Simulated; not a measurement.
# CdBrCl (model structure) sheet: optical absorption

A sheet has no bulk dielectric constant, so the results for CdBrCl (model structure) are given per area. The structure is a model built here, which may or may not match a known phase.

Program: an electronic-structure code. Level of theory: DFT, PBE, plane-wave PAW, default files, scalar-relativistic, independent-particle optical response without local fields. Results are calculated unless marked as measured.

**1. Starting point**

The cell holds 3 atoms: 1 Cd, 1 Br and 1 Cl. Its edges and angles: a = 4.307 Å, b = 4.304 Å, c = 29.704 Å, α = 90.0°, β = 90.0°, γ = 89.9°. The Cl of the upper face replaced by Br in a single layer of CdCl2. Vacuum lies along c. The height across the vacuum is the one that the program set for its solve, not the one typed.

**2. Relaxation**

The structure was built or cut out here, so it is relaxed before any spectrum is computed.

This step: DFT, PBE, plane-wave PAW, default files, scalar-relativistic, relaxation.

input.yaml

```yaml
crystal:
  lattice:
    - [4.30688265, 0.0, 0.0]
    - [0.00685821, 4.30353311, 0.0]
    - [0.0, 0.0, 18.82076046]
  atoms:
    - { symbol: Cd, position: [0.00858746, 0.49800599, 0.5001266] }
    - { symbol: Br, position: [0.50758646, 0.51474692, 0.57842594] }
    - { symbol: Cl, position: [0.0, 0.0, 0.42157406] }
  periodic: [true, true, false]
kpoints:
  mp_grid: { grid: [6, 6, 1] }
scf:
  occupations: { method: fermi_dirac, width: 0.05 }
hamiltonian:
  xc: pbe
  pseudopotentials: { kind: paw }
output:
  forces: true
  stress: true
relax:
  f_tol: 0.02
  max_steps: 50
  cell: {}
```

Started as:

```sh
$ dft run input.yaml --threads 4 --pin off --max-ram 8192MiB --backend cpu --events-out ev --progress --plain --runs-dir out
```

Numbers of over 12 decimals in the logs are rounded to 6 here.

Log:

```text
Warning: crystal.periodic: the lattice vector that does not repeat stood 0.000° off the slab's normal, 18.821 Å along it as the deck builds it. The run solves the slab on a vector along the normal, 29.704 Å long, with every atom where it was (on the deck's vector they left 15.87 Å outside them, and the widest stretch free of ions among them is 1.48 Å). A fractional position that the run reports is one of the run's ce [...]
crystal.periodic: the lattice vector that does not repeat stood 0.000° off the slab's normal, 18.821 Å along it as the deck builds it. The run solves the slab on a vector along the normal, 29.704 Å long, with every atom where it was (on the deck's vector they left 15.87 Å outside them, and the widest stretch free of ions among them is 1.48 Å). A fractional position that the run reports is one of the run's cell, which [...]
Engine: dft, x86_64-unknown-linux-gnu
Pseudopotentials: kind: paw
Pseudopotential: Cd, paw, valence charge 20, recommended cutoff 420 eV (normal), Cd.paw
Pseudopotential: Br, paw, valence charge 7, recommended cutoff 420 eV (normal), Br.paw
Pseudopotential: Cl, paw, valence charge 7, recommended cutoff 420 eV (normal), Cl.paw
Functional definition: PBE
  parameter kappa = 0.804
  parameter beta = 0.066725
  exchange = pbe_x(kappa = kappa, mu = beta*pi^2/3)
  correlation = pbe_c(beta = beta)
Crystal: 3 atoms, lattice volume = 550.561 Å³
Basis set: ecut = 420 eV, 10691 PW (Γ), exchange–correlation on 60×60×400 points (8 copies of the dense FFT grid, shifted against one another)
Bands: 21, of which v1, the nominal top of the filled ones, is band 17 counted from 1 (16 counted from 0)
Symmetry: 1 space group operations
Space group: P1 (ITA 1), of the structure as read, at distance tolerance 8.2e-5 Å
k-points: 20 of 36 (time reversal used)
Non-local potential: Cd, projectors of the file, l = 0: 3, l = 1: 2, l = 2: 2, l = 3: 1
Non-local potential: Br, projectors of the file, l = 0: 2, l = 1: 2, l = 2: 2
Non-local potential: Cl, projectors of the file, l = 0: 2, l = 1: 2, l = 2: 2
PAW form: soft (Blöchl's): semilocal exchange-correlation on the pseudo side does not see the compensation charge
PAW one-centre angular grid: Cd, 590 points (default); XC on 64 Gauss nodes
PAW one-centre angular grid: Br, 110 points (default); XC on 64 Gauss nodes
PAW one-centre angular grid: Cl, 110 points (default); XC on 64 Gauss nodes
Initial density: superposition of atomic densities (neutral atoms: chi_scale 0, normalization atom), corrected by the library's trained network
Initial wavefunctions: pseudopotential atomic-orbital guess
Functional: x = pbe(κ = 0.804, μ = 0.219515), c = pbe(β = 0.066725)
SCF iter   1: F=—  HF=-12119.935970 eV  |F-HF|=—  |Δ(HF+E_count)|=         —  Δρ=4.11e-4  dr2=3.42e-3  ethr=1.77e-3  ⟨swp⟩=13.5  Hψ=3251  notcnv=0
preconditioner: auto → Resta (q_TF=auto, 1.715 Å⁻¹)  ε∞=1.5  [insulator: Δε(μ)=3.156 eV  Ē_g=11.564 eV  σ=0.050 eV  W_gap=1.00  n_scr=52 (ndim 8)  ℏωp=8.1 eV  f_vac=0.795  D(μ)=0.00/eV (n_scr^D=0)  ε∞_Penn≈1.5  vacuum switching on, ρ_ref=9.7e-3 e/Å³]
SCF iter   2: F=—  HF=-12119.939376 eV  |F-HF|=—  |Δ(HF+E_count)|=   3.41e-3  Δρ=3.07e-4  dr2=1.67e-3  ethr=1.00e-5  ⟨swp⟩=3.5  Hψ=1230  notcnv=0  defer=1
SCF iter   3: F=—  HF=-12119.939151 eV  |F-HF|=—  |Δ(HF+E_count)|=   2.25e-4  Δρ=1.43e-4  dr2=2.06e-4  ethr=4.91e-6  ⟨swp⟩=2.0  Hψ=519  notcnv=0
SCF iter   4: F=—  HF=-12119.939607 eV  |F-HF|=—  |Δ(HF+E_count)|=   4.56e-4  Δρ=1.58e-4  dr2=2.60e-4  ethr=6.07e-7  ⟨swp⟩=3.7  Hψ=1035  notcnv=0
SCF iter   5: F=—  HF=-12119.939512 eV  |F-HF|=—  |Δ(HF+E_count)|=   9.51e-5  Δρ=2.95e-5  dr2=7.35e-6  ethr=6.07e-7  ⟨swp⟩=2.1  Hψ=673  notcnv=0
SCF iter   6: F=—  HF=-12119.939453 eV  |F-HF|=—  |Δ(HF+E_count)|=   5.85e-5  Δρ=7.89e-6  dr2=6.18e-7  ethr=2.16e-8  ⟨swp⟩=2.9  Hψ=735  notcnv=0
SCF iter   7: F=-12119.939454 eV  HF=-12119.939454 eV  |F-HF|=1.62e-9  |Δ(HF+E_count)|=   1.91e-7  Δρ=2.20e-6  dr2=3.25e-8  ethr=2.94e-10  ⟨swp⟩=4.8  Hψ=2178  notcnv=0
SCF 1 converged in 7 iterations: F = -12119.939454 eV  dr2 = 3.25e-8
  greatest PAW one-centre occupation: 1.000 electrons in one spin orbital (limit 2), on the Cd atom at site 0 (counted from 0), in its partial waves of l = 0
relax step   1: F+E_penalty+E_count = -12119.93945354 eV  Δ(F+E_penalty+E_count) = +0.000e0 eV  max|allowed force component| = 7.513e-1 eV/Å  Δτ_max = 0.0000 Å  P = -0.682 N/m  Ω = 550.561 Å³  fix = [c, alpha, beta]  reactions: c +0.000 N/m; alpha +0.000, beta +0.000 N/m/rad  (7 SCF iters, dr2 threshold 1.00e-7 eV, accepted)
Crystal: 3 atoms, lattice volume = 542.694 Å³
Basis set: ecut = 420 eV, 10543 PW (Γ), exchange–correlation on 60×60×400 points (8 copies of the dense FFT grid, shifted against one another)
Initial density: handed on by an earlier stage of this run
Initial wavefunctions: those handed on with the density
iter 1 solved again at ethr=2.79e-4 eV; its pass at ethr=3.10e-3 eV (dr2=9.50e-2 eV) is discarded
SCF iter   1: F=—  HF=-12120.010699 eV  |F-HF|=—  |Δ(HF+E_count)|=         —  Δρ=1.62e-3  dr2=9.41e-2  ethr=2.79e-4  ⟨swp⟩=1.9  Hψ=3008  notcnv=0
preconditioner: auto → Resta (q_TF=auto, 1.719 Å⁻¹)  ε∞=1.5  [insulator: Δε(μ)=3.196 eV  Ē_g=11.640 eV  σ=0.050 eV  W_gap=1.00  n_scr=52 (ndim 8)  ℏωp=8.1 eV  f_vac=0.795  D(μ)=0.00/eV (n_scr^D=0)  ε∞_Penn≈1.5  vacuum switching on, ρ_ref=9.8e-3 e/Å³]
SCF iter   2: F=—  HF=-12119.992624 eV  |F-HF|=—  |Δ(HF+E_count)|=   1.81e-2  Δρ=1.51e-3  dr2=2.79e-2  ethr=2.77e-4  ⟨swp⟩=5.2  Hψ=1169  notcnv=0
SCF iter   3: F=—  HF=-12119.986744 eV  |F-HF|=—  |Δ(HF+E_count)|=   5.88e-3  Δρ=5.67e-4  dr2=1.57e-3  ethr=8.21e-5  ⟨swp⟩=3.0  Hψ=729  notcnv=0
SCF iter   4: F=—  HF=-12119.986474 eV  |F-HF|=—  |Δ(HF+E_count)|=   2.71e-4  Δρ=1.30e-4  dr2=1.22e-4  ethr=4.60e-6  ⟨swp⟩=2.2  Hψ=716  notcnv=0
SCF iter   5: F=—  HF=-12119.986381 eV  |F-HF|=—  |Δ(HF+E_count)|=   9.22e-5  Δρ=5.06e-5  dr2=1.01e-5  ethr=3.58e-7  ⟨swp⟩=2.6  Hψ=743  notcnv=0
SCF iter   6: F=—  HF=-12119.986385 eV  |F-HF|=—  |Δ(HF+E_count)|=   3.78e-6  Δρ=1.82e-5  dr2=2.15e-6  ethr=2.98e-8  ⟨swp⟩=3.3  Hψ=937  notcnv=0
SCF iter   7: F=-12119.986385 eV  HF=-12119.986385 eV  |F-HF|=8.06e-8  |Δ(HF+E_count)|=   5.81e-7  Δρ=5.30e-6  dr2=1.74e-7  ethr=8.82e-10  ⟨swp⟩=4.8  Hψ=2096  notcnv=0
SCF 2 converged in 7 iterations: F = -12119.986385 eV  dr2 = 1.74e-7
relax step   2: F+E_penalty+E_count = -12119.98638461 eV  Δ(F+E_penalty+E_count) = -4.693e-2 eV  max|allowed force component| = 2.610e-1 eV/Å  Δτ_max = 0.0859 Å  P = -0.339 N/m  Ω = 542.694 Å³  energy of the carried Pulay correction = +2.001e-4 eV  fix = [c, alpha, beta]  reactions: c -0.000 N/m; alpha -0.000, beta -0.000 N/m/rad  (7 SCF iters, dr2 threshold 3.00e-7 eV, accepted)
Crystal: 3 atoms, lattice volume = 537.748 Å³
Basis set: ecut = 420 eV, 10447 PW (Γ), exchange–correlation on 60×60×400 points (8 copies of the dense FFT grid, shifted against one another)
iter 1 solved again at ethr=1.54e-5 eV; its pass at ethr=3.10e-3 eV (dr2=5.25e-3 eV) is discarded
SCF iter   1: F=—  HF=-12119.997493 eV  |F-HF|=—  |Δ(HF+E_count)|=         —  Δρ=4.95e-4  dr2=5.28e-3  ethr=1.54e-5  ⟨swp⟩=2.1  Hψ=2851  notcnv=0
preconditioner: auto → Resta (q_TF=auto, 1.722 Å⁻¹)  ε∞=1.5  [insulator: Δε(μ)=2.943 eV  Ē_g=11.648 eV  σ=0.050 eV  W_gap=1.00  n_scr=52 (ndim 8)  ℏωp=8.2 eV  f_vac=0.794  D(μ)=0.00/eV (n_scr^D=0)  ε∞_Penn≈1.5  vacuum switching on, ρ_ref=9.8e-3 e/Å³]
SCF iter   2: F=—  HF=-12119.996454 eV  |F-HF|=—  |Δ(HF+E_count)|=   1.04e-3  Δρ=3.84e-4  dr2=1.49e-3  ethr=1.54e-5  ⟨swp⟩=3.1  Hψ=782  notcnv=0
SCF iter   3: F=—  HF=-12119.996148 eV  |F-HF|=—  |Δ(HF+E_count)|=   3.06e-4  Δρ=1.63e-4  dr2=1.21e-4  ethr=4.37e-6  ⟨swp⟩=2.3  Hψ=602  notcnv=0
SCF iter   4: F=—  HF=-12119.996054 eV  |F-HF|=—  |Δ(HF+E_count)|=   9.42e-5  Δρ=3.99e-5  dr2=8.30e-6  ethr=3.56e-7  ⟨swp⟩=2.0  Hψ=657  notcnv=0
SCF iter   5: F=—  HF=-12119.996054 eV  |F-HF|=—  |Δ(HF+E_count)|=   5.45e-7  Δρ=1.17e-5  dr2=5.33e-7  ethr=2.44e-8  ⟨swp⟩=3.4  Hψ=831  notcnv=0
SCF iter   6: F=-12119.996055 eV  HF=-12119.996055 eV  |F-HF|=4.81e-8  |Δ(HF+E_count)|=   2.75e-7  Δρ=3.78e-6  dr2=7.60e-8  ethr=8.82e-10  ⟨swp⟩=6.0  Hψ=1751  notcnv=0
SCF 3 converged in 6 iterations: F = -12119.996055 eV  dr2 = 7.60e-8
relax step   3: F+E_penalty+E_count = -12119.99605469 eV  Δ(F+E_penalty+E_count) = -9.670e-3 eV  max|allowed force component| = 4.515e-2 eV/Å  Δτ_max = 0.0275 Å  P = -0.342 N/m  Ω = 537.748 Å³  energy of the carried Pulay correction = +3.279e-4 eV  fix = [c, alpha, beta]  reactions: c +0.000 N/m; alpha -0.000, beta -0.000 N/m/rad  (6 SCF iters, dr2 threshold 3.00e-7 eV, accepted)
[...]
relax step   4: F+E_penalty+E_count = -12120.00583134 eV  Δ(F+E_penalty+E_count) = -9.777e-3 eV  max|allowed force component| = 9.613e-2 eV/Å  Δτ_max = 0.0475 Å  P = -0.213 N/m  Ω = 523.476 Å³  energy of the carried Pulay correction = +7.054e-4 eV  fix = [c, alpha, beta]  reactions: c +0.000 N/m; alpha -0.000, beta +0.000 N/m/rad  (6 SCF iters, dr2 threshold 3.00e-7 eV, accepted)
[...]
relax step   5: F+E_penalty+E_count = -12120.00903775 eV  Δ(F+E_penalty+E_count) = -3.206e-3 eV  max|allowed force component| = 5.314e-2 eV/Å  Δτ_max = 0.0217 Å  P = -0.054 N/m  Ω = 513.172 Å³  energy of the carried Pulay correction = +9.864e-4 eV  fix = [c, alpha, beta]  reactions: c -0.000 N/m; alpha -0.000, beta -0.000 N/m/rad  (6 SCF iters, dr2 threshold 3.00e-7 eV, accepted)
[...]
relax step   6: F+E_penalty+E_count = -12120.00941498 eV  Δ(F+E_penalty+E_count) = -3.772e-4 eV  max|allowed force component| = 3.188e-3 eV/Å  Δτ_max = 0.0062 Å  P = -0.013 N/m  Ω = 511.373 Å³  energy of the carried Pulay correction = +1.036e-3 eV  fix = [c, alpha, beta]  reactions: c -0.000 N/m; alpha +0.000, beta -0.000 N/m/rad  (5 SCF iters, dr2 threshold 1.76e-7 eV, accepted)
Initial wavefunctions: pseudopotential atomic-orbital guess (no wavefunctions were taken with the density)
iter 1 solved again at ethr=9.35e-6 eV; its pass at ethr=3.10e-3 eV (dr2=3.18e-3 eV) is discarded
SCF iter   1: F=—  HF=-12120.008342 eV  |F-HF|=—  |Δ(HF+E_count)|=         —  Δρ=5.52e-5  dr2=2.60e-6  ethr=9.35e-6  ⟨swp⟩=3.5  Hψ=4386  notcnv=0
eigensolver tolerance schedule: the retry pair's looser diagonalisation over-reported the residual by 1222.48 of it (diagonalisation noise at an unbounded share of the residual, at the tolerance the schedule requests for it); recorded, not acted on — ethr = c·dr2/N_el stays at c = 1.0e-1
preconditioner: auto → Resta (q_TF=auto, 1.737 Å⁻¹)  ε∞=1.5  [insulator: Δε(μ)=3.006 eV  Ē_g=11.696 eV  σ=0.050 eV  W_gap=1.00  n_scr=48 (ndim 8)  ℏωp=8.4 eV  f_vac=0.789  D(μ)=0.00/eV (n_scr^D=0)  ε∞_Penn≈1.5  vacuum switching on, ρ_ref=9.9e-3 e/Å³]
SCF iter   2: F=—  HF=-12120.008330 eV  |F-HF|=—  |Δ(HF+E_count)|=   1.27e-5  Δρ=2.50e-5  dr2=7.40e-7  ethr=7.64e-9  ⟨swp⟩=3.8  Hψ=1164  notcnv=0
SCF iter   3: F=—  HF=-12120.008330 eV  |F-HF|=—  |Δ(HF+E_count)|=   6.77e-7  Δρ=9.00e-6  dr2=9.45e-8  ethr=2.18e-9  ⟨swp⟩=2.0  Hψ=583  notcnv=0
SCF iter   4: F=—  HF=-12120.008330 eV  |F-HF|=—  |Δ(HF+E_count)|=   8.06e-8  Δρ=1.22e-6  dr2=5.95e-9  ethr=2.78e-10  ⟨swp⟩=2.8  Hψ=854  notcnv=0
SCF iter   5: F=—  HF=-12120.008330 eV  |F-HF|=—  |Δ(HF+E_count)|=  6.15e-10  Δρ=4.77e-7  dr2=5.52e-10  ethr=1.75e-11  ⟨swp⟩=2.7  Hψ=709  notcnv=0
SCF iter   6: F=—  HF=-12120.008330 eV  |F-HF|=—  |Δ(HF+E_count)|=  5.18e-10  Δρ=1.73e-7  dr2=2.50e-10  ethr=1.62e-12  ⟨swp⟩=2.6  Hψ=700  notcnv=0
SCF iter   7: F=-12120.008330 eV  HF=-12120.008330 eV  |F-HF|=1.82e-12  |Δ(HF+E_count)|=  2.55e-11  Δρ=3.80e-8  dr2=1.70e-11  ethr=1.00e-12  ⟨swp⟩=7.0  Hψ=2713  notcnv=0
SCF 7 converged in 7 iterations: F = -12120.008330 eV  dr2 = 1.70e-11
relax step   7: F+E_penalty+E_count = -12120.00833030 eV  Δ(F+E_penalty+E_count) = +1.085e-3 eV  max|allowed force component| = 3.183e-3 eV/Å  Δτ_max = 0.0000 Å  P = -0.013 N/m  Ω = 511.373 Å³  fix = [c, alpha, beta]  reactions: c -0.000 N/m; alpha +0.000, beta -0.000 N/m/rad  stress off target by 2.50e-2 N/m on what of the cell is left free  SCF on the basis re-selected at this cell (its energy is not comparable with the rows above)  (7 SCF iters)
basis re-selected at this cell: Δ(F+E_penalty+E_count) = +1.085e-3 eV, ΔP = -0.000 N/m vs the last step (what re-selecting the basis moved, of the pressure what is left beyond the Pulay correction that the steps carried, after the strain that the cell walked since its last selection, with what the two solves' SCF thresholds leave and, on support functions, any second-order correction that the steps lacked; it is no m [...]
SCF converged after 7 iterations
Free energy (F): -12120.008330 eV
Harris-Foulkes:  -12120.008330 eV  (|F-HF|=1.82e-12)
Internal energy: -12120.008330 eV  (E = F + TS)
E sigma→0 (E₀):  -12120.008330 eV
Fermi energy:    -5.721070 eV
--- Per-component energies (eV) ---
  E_band       = -957.524628
  E_kinetic    = 797.147009
  E_local      = -42247.225901  (includes V_loc(G=0)·N_el)
  E_nonlocal   = 133.419498
  E_hartree    = 20677.183174
  E_xc         = -546.459713
  E_vxc        = -444.608079  (∫ρ·V_xc dr)
  E_paw        = -6990.505717  (= ΣΔE_a)
  E_vpaw       = -550.623836  (= ΣTr[D̂ρ^β])
  E_aug_tail   = 0.000104  (compensation charges beyond the density's cutoff)
  E_ewald      = 16056.433215
  E_smearing   = -0.000000  (= −TS)
  E_closure    = -0.000000  (closes the sum)
  Σ components = -12120.008330   (vs F -12120.008330, Δ=0.00e0)
--- Forces (eV/Å), atoms counted from 1 ---
  atom   1  Cd    -0.00039313    -0.00058256    -0.00318260
  atom   2  Br     0.00019653     0.00067127     0.00194049
  atom   3  Cl     0.00020221    -0.00008815     0.00124231
  max |Σ_I F_I| component: 5.62e-6 eV/Å
--- 2D stress c σ (N/m, compression-positive) ---
       -0.024984      -0.000550       0.000000
       -0.000550      -0.000319       0.000000
        0.000000       0.000000      -0.000000
  P = ½ c Tr σ = -0.0127 N/m
--- Relaxed structure (6 steps of the walk, 6 accepted, 1 SCFs on fresh bases) ---
  F+E_penalty+E_count = -12120.00833030 eV   max|allowed force component| = 3.183e-3 eV/Å   (the final SCF, on the basis selected at the relaxed cell)
  cell:  # Å, volume = 511.3730 Å³
    - [4.208320, -0.000596329, 0]
    - [0.0061054, 4.090834, 0]
    - [0, 0, 29.704143]
  atoms:
    - { symbol: Cd, position: [0.00546838, 0.504510, 0.315311] }
    - { symbol: Br, position: [0.505431, 0.503818, 0.369136] }
    - { symbol: Cl, position: [0.00527486, 0.00442581, 0.266043] }
```

The job ended after 29 s (4 threads of Intel Xeon Platinum 8375C at 2.90GHz (Ice Lake), shared host; peak memory 0.86 GiB).

With the open boundary the program solves in a cell lengthened to 29.7 Å along the normal; volumes below are of that cell.

Step by step:

```csv
step,energy less that of the first step (eV),largest force component (eV/Å),volume (Å³)
1,0.0000,0.7513,550.56
2,-0.0469,0.2610,542.69
3,-0.0566,0.0451,537.75
4,-0.0664,0.0961,523.48
5,-0.0696,0.0531,513.17
6,-0.0700,0.0032,511.37
7*,-0.0689,0.0032,511.37
```

Relaxation steps marked * repeat the geometry before them on a plane-wave basis chosen anew for their cell, so energy and pressure can jump there.

```csv
cell as run,before,after,change
a (Å),4.307,4.208,-2.3 %
b (Å),4.304,4.091,-4.9 %
γ (°),89.91,89.92,+0.0 %
```

The atoms that moved most (Å, along periodic axes as changes of fractional coordinates times the final cell, across vacuum about the mean position):

```csv
atom,dx,dy,dz,length
Br2,-0.009,-0.045,0.078,0.091
Cd1,-0.013,0.027,-0.047,0.055
Cl3,0.022,0.018,-0.032,0.043
```

Final coordinates:

```cif
data_structure
_symmetry_space_group_name_H-M 'P 1'
_symmetry_Int_Tables_number 1
_cell_length_a 4.2083
_cell_length_b 4.0908
_cell_length_c 29.7041
_cell_angle_alpha 90.000
_cell_angle_beta 90.000
_cell_angle_gamma 89.923
_cell_volume 511.37
loop_
_atom_site_label
_atom_site_type_symbol
_atom_site_fract_x
_atom_site_fract_y
_atom_site_fract_z
_atom_site_occupancy
Cd1 Cd 0.00547 0.50451 0.31531 1
Br2 Br 0.50543 0.50382 0.36914 1
Cl3 Cl 0.00527 0.00443 0.26604 1
```

The relaxation ends with a largest force component of 0.0032 eV/Å.

(Part 1 of 2 ends here.)

[Logs are printed without paths, hosts, clocks, repeated set-up lines and the standing remarks that a program may print on its own settings, such as how far it seeks lower states.]

[Hosts, paths, dates, database ids (printed as entryN), source tags and the programs' standing remarks are cut or masked in the printed files.]
